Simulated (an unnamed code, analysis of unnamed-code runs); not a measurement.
# Preparing Li3VO4 (Pmn2_1) as a host crystal

Aim: the runs on the perfect crystal Li3VO4 (Pmn2_1) that a defect calculation needs first.

Method: plane-wave PAW DFT, LDA; relaxation of the host's cell and atoms, in the first sound run; inputs show where later runs differ, in the unnamed code.

### Step 1. The structure

Symmetry: Pmn2_1, No. 31, orthorhombic system. Conventional cell: a = 6.281 Å, b = 5.415 Å, c = 4.915 Å, α = 90.00°, β = 90.00°, γ = 90.00°. Nearest to Li lie 4 O at 1.94 to 1.97 Å. Li has 4 O at 1.96 to 1.98 Å nearest. Nearest to V lie 4 O at 1.72 to 1.73 Å. Nearest to O lie 1 V at 1.73 Å and 3 Li at 1.95 to 1.97 Å. Nearest to O lie 1 V at 1.72 Å and 3 Li at 1.94 to 1.96 Å. Nearest to O lie 1 V at 1.72 Å and 3 Li at 1.95 to 1.98 Å. Farther neighbours and most contacts between anions are not listed.

### Step 2. Host cell relaxation

Cell and atoms are relaxed together, until forces and stress fall under their thresholds.

File cell/input.yaml:

```yaml
crystal:
  lattice:
    - [6.2807193, 0.0, 0.0]
    - [0.0, 5.4150442, 0.0]
    - [0.0, 0.0, 4.9145493]
  atoms:
    - { symbol: Li, position: [0.24705874, 0.66752214, 0.00990772] }
    - { symbol: Li, position: [0.25294126, 0.33247786, 0.50990772] }
    - { symbol: Li, position: [0.74705874, 0.33247786, 0.50990772] }
    - { symbol: Li, position: [0.75294126, 0.66752214, 0.00990772] }
    - { symbol: Li, position: [0.5, 0.16595634, 0.01162805] }
    - { symbol: Li, position: [0.0, 0.83404366, 0.51162805] }
    - { symbol: V, position: [0.0, 0.16940659, 0.00100965] }
    - { symbol: V, position: [0.5, 0.83059341, 0.50100965] }
    - { symbol: O, position: [0.22611911, 0.32017693, 0.11110106] }
    - { symbol: O, position: [0.0, 0.17236774, 0.6513642] }
    - { symbol: O, position: [0.77388089, 0.32017693, 0.11110106] }
    - { symbol: O, position: [0.27388089, 0.67982307, 0.61110106] }
    - { symbol: O, position: [0.72611911, 0.67982307, 0.61110106] }
    - { symbol: O, position: [0.5, 0.13306736, 0.60977654] }
    - { symbol: O, position: [0.0, 0.86693264, 0.10977654] }
    - { symbol: O, position: [0.5, 0.82763226, 0.1513642] }
basis:
  ecutwfc: 420
  xc_grid: 2
hamiltonian:
  xc: lda
kpoints:
  mp_grid: { grid: [5, 5, 6] }
scf:
  occupations: { method: fixed }
  max_iter: 100
relax:
  f_tol: 0.005
  max_steps: 60
  cell: {}
output:
  forces: true
  stress: true
checkpoint:
  write: "../cell.run"
  compress: false
  write_wavefunctions: false
  write_every: 100000
```

The run is started by

```bash
> dft run input.yaml --threads 4 --pin off --max-ram 7536MiB --backend cpu --events-out ev --progress --plain --runs-dir out
```

Numbers of over 12 decimals in the logs are rounded to 6 here.

Output:

```text
[... repeated set-up lines and file paths are left out, and long positions are rounded to six places ...]
Engine: dft, x86_64-unknown-linux-gnu
Pseudopotentials: kind: paw
Pseudopotential: Li, paw, valence charge 3, recommended cutoff 420 eV (normal), Li.paw
Pseudopotential: V, paw, valence charge 13, recommended cutoff 420 eV (normal), V.paw
Pseudopotential: O, paw, valence charge 6, recommended cutoff 420 eV (normal), O.paw
Functional definition: SPW92
  exchange = slater_x
  correlation = pw_c
Crystal: 16 atoms, lattice volume = 167.146 Å³
Basis set: ecut = 420 eV, 3255 PW (Γ), exchange–correlation on 90×80×72 points (8 copies of the dense FFT grid, shifted against one another)
Bands: 62, of which v1, the nominal top of the filled ones, is band 46 counted from 1 (45 counted from 0)
Symmetry: 4 space group operations
Space group: Pmn21 (ITA 31), of the structure as read, at distance tolerance 5.5e-5 Å
k-points: 36 of 150 (time reversal used)
Non-local potential: Li, projectors of the file, l = 0: 3, l = 1: 2, l = 2: 1
Non-local potential: V, projectors of the file, l = 0: 3, l = 1: 2, l = 2: 3, l = 3: 1
Non-local potential: O, projectors of the file, l = 0: 2, l = 1: 2, l = 2: 1
PAW form: soft (Blöchl's): semilocal exchange-correlation on the pseudo side does not see the compensation charge
PAW frozen core: V, regenerated for the run's functional, and the local potential with it (the file was generated under x = pbe(κ = 0.804, μ = 0.219515), c = pbe(β = 0.066725))
PAW frozen core: O, regenerated for the run's functional, and the local potential with it (the file was generated under x = pbe(κ = 0.804, μ = 0.219515), c = pbe(β = 0.066725))
PAW one-centre angular grid: Li, 110 points (default); XC on 64 Gauss nodes
PAW one-centre angular grid: V, 590 points (default); XC on 64 Gauss nodes
PAW one-centre angular grid: O, 110 points (default); XC on 64 Gauss nodes
Initial density: superposition of atomic densities (neutral atoms: chi_scale 0, normalization atom), corrected by the library's trained network
Initial wavefunctions: pseudopotential atomic-orbital guess
Functional: x = slater, c = lda
SCF iter   1: F=—  HF=-11391.477590 eV  |F-HF|=—  |Δ(HF+E_count)|=         —  Δρ=1.64e-2  dr2=4.12e-1  ethr=1.77e-3  ⟨swp⟩=4.0  Hψ=6368  notcnv=0  defer=432
preconditioner: auto → Resta (q_TF=auto, 2.470 Å⁻¹)  ε∞=4.9  [insulator: Δε(μ)=3.829 eV  Ē_g=11.571 eV  n_scr=38 (ndim 8)  ℏωp=23.0 eV  f_vac=0.043  ε∞_Penn≈4.9]
SCF iter   2: F=—  HF=-11391.398166 eV  |F-HF|=—  |Δ(HF+E_count)|=   7.94e-2  Δρ=1.26e-2  dr2=2.76e-1  ethr=4.48e-4  ⟨swp⟩=2.5  Hψ=3784  notcnv=0  defer=432
SCF iter   3: F=—  HF=-11391.363645 eV  |F-HF|=—  |Δ(HF+E_count)|=   3.45e-2  Δρ=4.82e-3  dr2=4.34e-2  ethr=3.00e-4  ⟨swp⟩=2.0  Hψ=2808  notcnv=0  defer=144
automatic band count: iteration 3 solves 54 bands in place of 62: the levels show a gap, and the empty bands left out lie too high to hold charge; the band table lists the bands solved (type scf.n_extra_bands for more)
SCF iter   4: F=—  HF=-11391.355163 eV  |F-HF|=—  |Δ(HF+E_count)|=   8.48e-3  Δρ=1.74e-3  dr2=5.32e-3  ethr=4.71e-5  ⟨swp⟩=2.0  Hψ=2740  notcnv=0  defer=210
SCF iter   5: F=—  HF=-11391.353823 eV  |F-HF|=—  |Δ(HF+E_count)|=   1.34e-3  Δρ=5.39e-4  dr2=4.81e-4  ethr=5.78e-6  ⟨swp⟩=2.0  Hψ=2736  notcnv=0  defer=216
SCF iter   6: F=—  HF=-11391.353776 eV  |F-HF|=—  |Δ(HF+E_count)|=   4.69e-5  Δρ=2.41e-4  dr2=8.93e-5  ethr=5.23e-7  ⟨swp⟩=2.0  Hψ=2878  notcnv=0  defer=144
SCF iter   7: F=—  HF=-11391.353762 eV  |F-HF|=—  |Δ(HF+E_count)|=   1.40e-5  Δρ=4.40e-5  dr2=2.61e-6  ethr=9.71e-8  ⟨swp⟩=2.0  Hψ=2601  notcnv=0  defer=144
SCF iter   8: F=—  HF=-11391.353764 eV  |F-HF|=—  |Δ(HF+E_count)|=   1.97e-6  Δρ=9.61e-6  dr2=1.84e-7  ethr=2.84e-9  ⟨swp⟩=2.6  Hψ=2673  notcnv=0  defer=144
SCF iter   9: F=-11391.353764 eV  HF=-11391.353764 eV  |F-HF|=6.71e-8  |Δ(HF+E_count)|=   1.01e-7  Δρ=6.68e-6  dr2=8.70e-8  ethr=1.09e-10  ⟨swp⟩=4.0  Hψ=5547  notcnv=0
SCF 1 converged in 9 iterations: F = -11391.353764 eV  dr2 = 8.70e-8
  greatest PAW one-centre occupation: 1.000 electrons in one spin orbital (limit 2), on the Li atom at site 3 (counted from 0), in its partial waves of l = 0
relax step   1: F+E_penalty+E_count = -11391.35376426 eV  Δ(F+E_penalty+E_count) = +0.000e0 eV  max|allowed force component| = 5.693e-1 eV/Å  Δτ_max = 0.0000 Å  P = -5.517 GPa  Ω = 167.146 Å³  (9 SCF iters, dr2 threshold 1.00e-7 eV, accepted)
[... the SCF cycles and remarks between the steps are left out from here to the last step ...]
relax step   2: F+E_penalty+E_count = -11391.46502120 eV  Δ(F+E_penalty+E_count) = -1.113e-1 eV  max|allowed force component| = 1.788e-1 eV/Å  Δτ_max = 0.0050 Å  P = -2.545 GPa  Ω = 163.471 Å³  energy of the carried Pulay correction = +1.855e-2 eV  (7 SCF iters, dr2 threshold 1.60e-6 eV, accepted)
relax step   3: F+E_penalty+E_count = -11391.51437931 eV  Δ(F+E_penalty+E_count) = -4.936e-2 eV  max|allowed force component| = 2.664e-2 eV/Å  Δτ_max = 0.0091 Å  P = +0.165 GPa  Ω = 159.298 Å³  energy of the carried Pulay correction = +4.012e-2 eV  (7 SCF iters, dr2 threshold 1.60e-6 eV, accepted)
relax step   4: F+E_penalty+E_count = -11391.51389221 eV  Δ(F+E_penalty+E_count) = +4.871e-4 eV  max|allowed force component| = 5.156e-3 eV/Å  Δτ_max = 0.0014 Å  P = +0.005 GPa  Ω = 159.418 Å³  energy of the carried Pulay correction = +3.949e-2 eV  (6 SCF iters, dr2 threshold 8.32e-8 eV, accepted)
relax step   5: F+E_penalty+E_count = -11391.51398578 eV  Δ(F+E_penalty+E_count) = -9.357e-5 eV  max|allowed force component| = 1.564e-3 eV/Å  Δτ_max = 0.0020 Å  P = +0.000 GPa  Ω = 159.404 Å³  energy of the carried Pulay correction = +3.957e-2 eV  (7 SCF iters, dr2 threshold 1.66e-9 eV, accepted)
relax step   6: F+E_penalty+E_count = -11391.48306283 eV  Δ(F+E_penalty+E_count) = +3.092e-2 eV  max|allowed force component| = 1.648e-3 eV/Å  Δτ_max = 0.0000 Å  P = -0.334 GPa  Ω = 159.404 Å³  stress off target by 3.58e-1 GPa  SCF on the basis re-selected at this cell (its energy is not comparable with the rows above)  (8 SCF iters)
relax step   7: F+E_penalty+E_count = -11391.48712509 eV  Δ(F+E_penalty+E_count) = -4.062e-3 eV  max|allowed force component| = 4.224e-3 eV/Å  Δτ_max = 0.0029 Å  P = -0.020 GPa  Ω = 158.751 Å³  energy of the carried Pulay correction = +3.359e-3 eV  (5 SCF iters, dr2 threshold 3.21e-7 eV, accepted)
iter 1 solved again at ethr=1.17e-7 eV; its pass at ethr=3.10e-3 eV (dr2=1.07e-4 eV) is discarded
SCF iter   1: F=—  HF=-11391.483842 eV  |F-HF|=—  |Δ(HF+E_count)|=         —  Δρ=4.25e-5  dr2=5.49e-7  ethr=1.17e-7  ⟨swp⟩=3.0  Hψ=11038  notcnv=0  defer=445
SCF iter   2: F=—  HF=-11391.483850 eV  |F-HF|=—  |Δ(HF+E_count)|=   7.05e-6  Δρ=2.06e-5  dr2=2.26e-7  ethr=5.97e-10  ⟨swp⟩=2.0  Hψ=2952  notcnv=0  defer=432
SCF iter   3: F=—  HF=-11391.483850 eV  |F-HF|=—  |Δ(HF+E_count)|=   3.50e-8  Δρ=1.24e-5  dr2=1.74e-7  ethr=2.46e-10  ⟨swp⟩=2.0  Hψ=2423  notcnv=0  defer=432
SCF iter   4: F=—  HF=-11391.483850 eV  |F-HF|=—  |Δ(HF+E_count)|=   8.45e-9  Δρ=4.25e-6  dr2=3.11e-8  ethr=1.89e-10  ⟨swp⟩=2.0  Hψ=2406  notcnv=0  defer=432
SCF iter   5: F=—  HF=-11391.483850 eV  |F-HF|=—  |Δ(HF+E_count)|=   1.35e-9  Δρ=1.26e-6  dr2=3.15e-9  ethr=3.38e-11  ⟨swp⟩=2.0  Hψ=2244  notcnv=0  defer=432
SCF iter   6: F=—  HF=-11391.483850 eV  |F-HF|=—  |Δ(HF+E_count)|=  3.78e-10  Δρ=9.80e-7  dr2=1.41e-9  ethr=3.43e-12  ⟨swp⟩=2.0  Hψ=2765  notcnv=0  defer=432
SCF iter   7: F=-11391.483850 eV  HF=-11391.483850 eV  |F-HF|=0.00e0  |Δ(HF+E_count)|=  1.36e-10  Δρ=7.72e-8  dr2=7.36e-12  ethr=1.00e-12  ⟨swp⟩=2.4  Hψ=6708  notcnv=0
SCF 8 converged in 7 iterations: F = -11391.483850 eV  dr2 = 7.36e-12
relax step   8: F+E_penalty+E_count = -11391.48384954 eV  Δ(F+E_penalty+E_count) = +3.276e-3 eV  max|allowed force component| = 4.370e-3 eV/Å  Δτ_max = 0.0000 Å  P = -0.039 GPa  Ω = 158.751 Å³  stress off target by 4.83e-2 GPa  SCF on the basis re-selected at this cell (its energy is not comparable with the rows above)  (7 SCF iters)
basis re-selected at this cell: Δ(F+E_penalty+E_count) = +3.276e-3 eV, ΔP = -0.020 GPa vs the last step (what re-selecting the basis moved, of the pressure what is left beyond the Pulay correction that the steps carried, after the strain that the cell walked [...]
SCF converged after 7 iterations
Free energy (F): -11391.483850 eV
Harris-Foulkes:  -11391.483850 eV  (|F-HF|=0.00e0)
Internal energy: -11391.483850 eV  (E = F + TS)
E sigma→0 (E₀):  -11391.483850 eV
Fermi energy:    3.275602 eV
--- Per-component energies (eV) ---
  E_band       = -1201.395820
  E_kinetic    = 2209.827131
  E_local      = -7072.893524  (includes V_loc(G=0)·N_el)
  E_nonlocal   = 111.089376
  E_hartree    = 2733.772912
  E_xc         = -906.253930
  E_vxc        = -1163.791120  (∫ρ·V_xc dr)
  E_paw        = -3407.242489  (= ΣΔE_a)
  E_vpaw       = -753.193964  (= ΣTr[D̂ρ^β])
  E_aug_tail   = 0.020415  (compensation charges beyond the density's cutoff)
  E_ewald      = -5061.271411
  E_core_change = 1.467671  (= ΣΔE_core)
  E_smearing   = -0.000000  (= −TS)
  E_closure    = -0.000000  (closes the sum)
  Σ components = -11391.483850   (vs F -11391.483850, Δ=0.00e0)
--- Forces (eV/Å), atoms counted from 1 ---
  atom   1  Li    -0.00176445    -0.00175074    -0.00060212
  atom   2  Li     0.00176445     0.00175074    -0.00060212
  atom   3  Li    -0.00176445     0.00175074    -0.00060212
  atom   4  Li     0.00176445    -0.00175074    -0.00060212
  atom   5  Li     0.00000000     0.00218837     0.00043904
  atom   6  Li     0.00000000    -0.00218837     0.00043904
  atom   7  V      0.00000000     0.00264051     0.00162180
  atom   8  V      0.00000000    -0.00264051     0.00162180
  atom   9  O     -0.00430474    -0.00389160     0.00044213
  atom  10  O      0.00000000    -0.00242565    -0.00124294
  atom  11  O      0.00430474    -0.00389160     0.00044213
  atom  12  O      0.00430474     0.00389160     0.00044213
  atom  13  O     -0.00430474     0.00389160     0.00044213
  atom  14  O      0.00000000    -0.00436994    -0.00049780
  atom  15  O      0.00000000     0.00436994    -0.00049780
  atom  16  O      0.00000000     0.00242565    -0.00124294
  max |Σ_I F_I| component: 2.41e-7 eV/Å
--- Stress (GPa, compression-positive) ---
       -0.048339       0.000000       0.000000
        0.000000      -0.034472       0.000000
        0.000000       0.000000      -0.035102
  P = ⅓ Tr σ = -0.0393 GPa (-0.393 kbar)
--- Relaxed structure (6 steps of the walk, 6 accepted, 2 SCFs on fresh bases) ---
  F+E_penalty+E_count = -11391.48384954 eV   max|allowed force component| = 4.370e-3 eV/Å   (the final SCF, on the basis selected at the relaxed cell)
  cell:  # Å, volume = 158.7508 Å³
    - [6.188496, 0.0, 0.0]
    - [0.0, 5.328104, 0.0]
    - [0.0, 0.0, 4.814578]
  atoms:
    - { symbol: Li, position: [0.247425, 0.667177, 0.010865] }
    - { symbol: Li, position: [0.252575, 0.332823, 0.510865] }
    - { symbol: Li, position: [0.747425, 0.332823, 0.510865] }
    - { symbol: Li, position: [0.752575, 0.667177, 0.010865] }
    - { symbol: Li, position: [0.5, 0.169359, 0.011290] }
    - { symbol: Li, position: [0, 0.830641, 0.511290] }
    - { symbol: V, position: [0, 0.168933, 0.001498] }
    - { symbol: V, position: [0.5, 0.831067, 0.501498] }
    - { symbol: O, position: [0.227066, 0.320750, 0.111266] }
    - { symbol: O, position: [0, 0.171220, 0.648720] }
    - { symbol: O, position: [0.772934, 0.320750, 0.111266] }
    - { symbol: O, position: [0.272934, 0.679250, 0.611266] }
    - { symbol: O, position: [0.727066, 0.679250, 0.611266] }
    - { symbol: O, position: [0.5, 0.135289, 0.610026] }
    - { symbol: O, position: [0, 0.864711, 0.110026] }
    - { symbol: O, position: [0.5, 0.828780, 0.148720] }
```

It took 30 s on 4 threads of Intel Xeon Platinum 8559C (Emerald Rapids), shared host; peak memory 0.72 GiB; 1.9 min of CPU time.

The steps of the relaxation:

```tsv
step	energy less that of the first step (eV)	largest force component (eV/Å)	pressure (GPa)	volume (Å³)
1	0.0000	0.5693	-5.52	167.15
2	-0.1113	0.1788	-2.54	163.47
3	-0.1606	0.0266	0.17	159.30
4	-0.1601	0.0052	0.01	159.42
5	-0.1602	0.0016	0.00	159.40
6	-0.1293	0.0016	-0.33	159.40
7	-0.1334	0.0042	-0.02	158.75
8*	-0.1301	0.0044	-0.04	158.75
```

Relaxation steps marked * repeat the geometry before them on a plane-wave basis chosen anew for their cell, so energy and pressure can jump there. The log counts 2 steps on a newly chosen plane-wave basis, not all of them marked here; energy and pressure can jump at such steps.

The run keeps the 4 symmetry operations that it works with, so distortions that break them were not tested.

```tsv
conventional cell, symmetrised	before	after	change
a (Å)	6.281	6.188	-1.5 %
b (Å)	5.415	5.328	-1.6 %
c (Å)	4.915	4.815	-2.0 %
volume (Å³/atom)	10.45	9.92	-5.0 %
```

The atoms that moved most (Å, as changes of fractional coordinates times the final cell):

```tsv
atom	dx	dy	dz	length
Li6	0.000	-0.018	-0.002	0.018
Li5	0.000	0.018	-0.002	0.018
O16	0.000	0.006	-0.013	0.014
O10	0.000	-0.006	-0.013	0.014
O14	0.000	0.012	0.001	0.012
O15	0.000	-0.012	0.001	0.012
O9	0.006	0.003	0.001	0.007
O12	-0.006	-0.003	0.001	0.007
```

Numbers from this step:

```yaml
pressure: -0.03930 GPa
```

The relaxation ends with a largest force component of 0.0044 eV/Å and a pressure of -0.04 GPa.

### Step 3. Primitive cell on a dense mesh

A dense mesh gives the host's converged energy, against which the supercell's sampling is tested.

This step: plane-wave PAW DFT, LDA; single point of the host's primitive cell on a dense mesh (unnamed code).

File dense/input.yaml:

```yaml
crystal:
  lattice:
    - [6.1884963874, 0.0, 0.0]
    - [0.0, 5.3281040998, 0.0]
    - [0.0, 0.0, 4.8145778224]
  atoms:
    - { symbol: Li, position: [0.2474250016, 0.6671768595, 0.0108647606] }
    - { symbol: Li, position: [0.2525749984, 0.3328231405, 0.5108647606] }
    - { symbol: Li, position: [0.7474250016, 0.3328231405, 0.5108647606] }
    - { symbol: Li, position: [0.7525749984, 0.6671768595, 0.0108647606] }
    - { symbol: Li, position: [0.5, 0.1693585223, 0.0112903797] }
    - { symbol: Li, position: [0.0, 0.8306414777, 0.5112903797] }
    - { symbol: V, position: [0.0, 0.1689326888, 0.0014975619] }
    - { symbol: V, position: [0.5, 0.8310673112, 0.5014975619] }
    - { symbol: O, position: [0.2270664972, 0.3207498863, 0.1112662774] }
    - { symbol: O, position: [0.0, 0.1712201206, 0.6487197532] }
    - { symbol: O, position: [0.7729335028, 0.3207498863, 0.1112662774] }
    - { symbol: O, position: [0.2729335028, 0.6792501137, 0.6112662774] }
    - { symbol: O, position: [0.7270664972, 0.6792501137, 0.6112662774] }
    - { symbol: O, position: [0.5, 0.1352885852, 0.6100262291] }
    - { symbol: O, position: [0.0, 0.8647114148, 0.1100262291] }
    - { symbol: O, position: [0.5, 0.8287798794, 0.1487197532] }
basis:
  ecutwfc: 420
  xc_grid: 2
hamiltonian:
  xc: lda
kpoints:
  mp_grid: { grid: [5, 5, 6] }
scf:
  occupations: { method: fermi_dirac, width: 0.01 }
  max_iter: 80
```

Output:

```text
[...]
Crystal: 16 atoms, lattice volume = 158.751 Å³
Basis set: ecut = 420 eV, 3069 PW (Γ), exchange–correlation on 90×72×72 points (8 copies of the dense FFT grid, shifted against one another)
Bands: 62, of which v1, the nominal top of the filled ones, is band 46 counted from 1 (45 counted from 0)
Symmetry: 4 space group operations
[...]
k-points: 36 of 150 (time reversal used)
[...]
SCF iter   1: F=—  HF=-11391.602482 eV  |F-HF|=—  |Δ(HF+E_count)|=         —  Δρ=1.62e-2  dr2=3.66e-1  ethr=1.77e-3  ⟨swp⟩=6.1  Hψ=7855  notcnv=0  defer=81
[...]
SCF iter   9: F=-11391.483850 eV  HF=-11391.483850 eV  |F-HF|=4.53e-8  |Δ(HF+E_count)|=   1.02e-7  Δρ=5.63e-6  dr2=6.04e-8  ethr=1.73e-10  ⟨swp⟩=2.0  Hψ=3780  notcnv=0
SCF 1 converged in 9 iterations: F = -11391.483850 eV  dr2 = 6.04e-8
[...]
SCF converged after 9 iterations
Free energy (F): -11391.483850 eV
[...]
Internal energy: -11391.483850 eV  (E = F + TS)
E sigma→0 (E₀):  -11391.483850 eV
Fermi energy:    5.331890 eV
[...]
```

Elapsed: 3.8 s, on 4 threads; peak memory 0.66 GiB.

In the SCF lines HF is the Harris–Foulkes energy and dr2 the Hartree energy of the density residual, in eV; the loop may stop once dr2 is under the threshold and the program's other checks hold. Hψ counts applications of the Hamiltonian.

(Continued in part 2 of 3.)

[Logs are printed without paths, hosts, clocks, repeated set-up lines and the standing remarks that a program may print on its own settings, such as how far it seeks lower states.]

[Hosts, paths, dates, database ids (printed as entryN), source tags and the programs' standing remarks are cut or masked in the printed files.]

[Runs of the host that timed out are not shown.]

[For some hosts the program warned that the k-mesh of the response run may be too coarse for force constants and the static dielectric constant; such warnings are not always shown.]
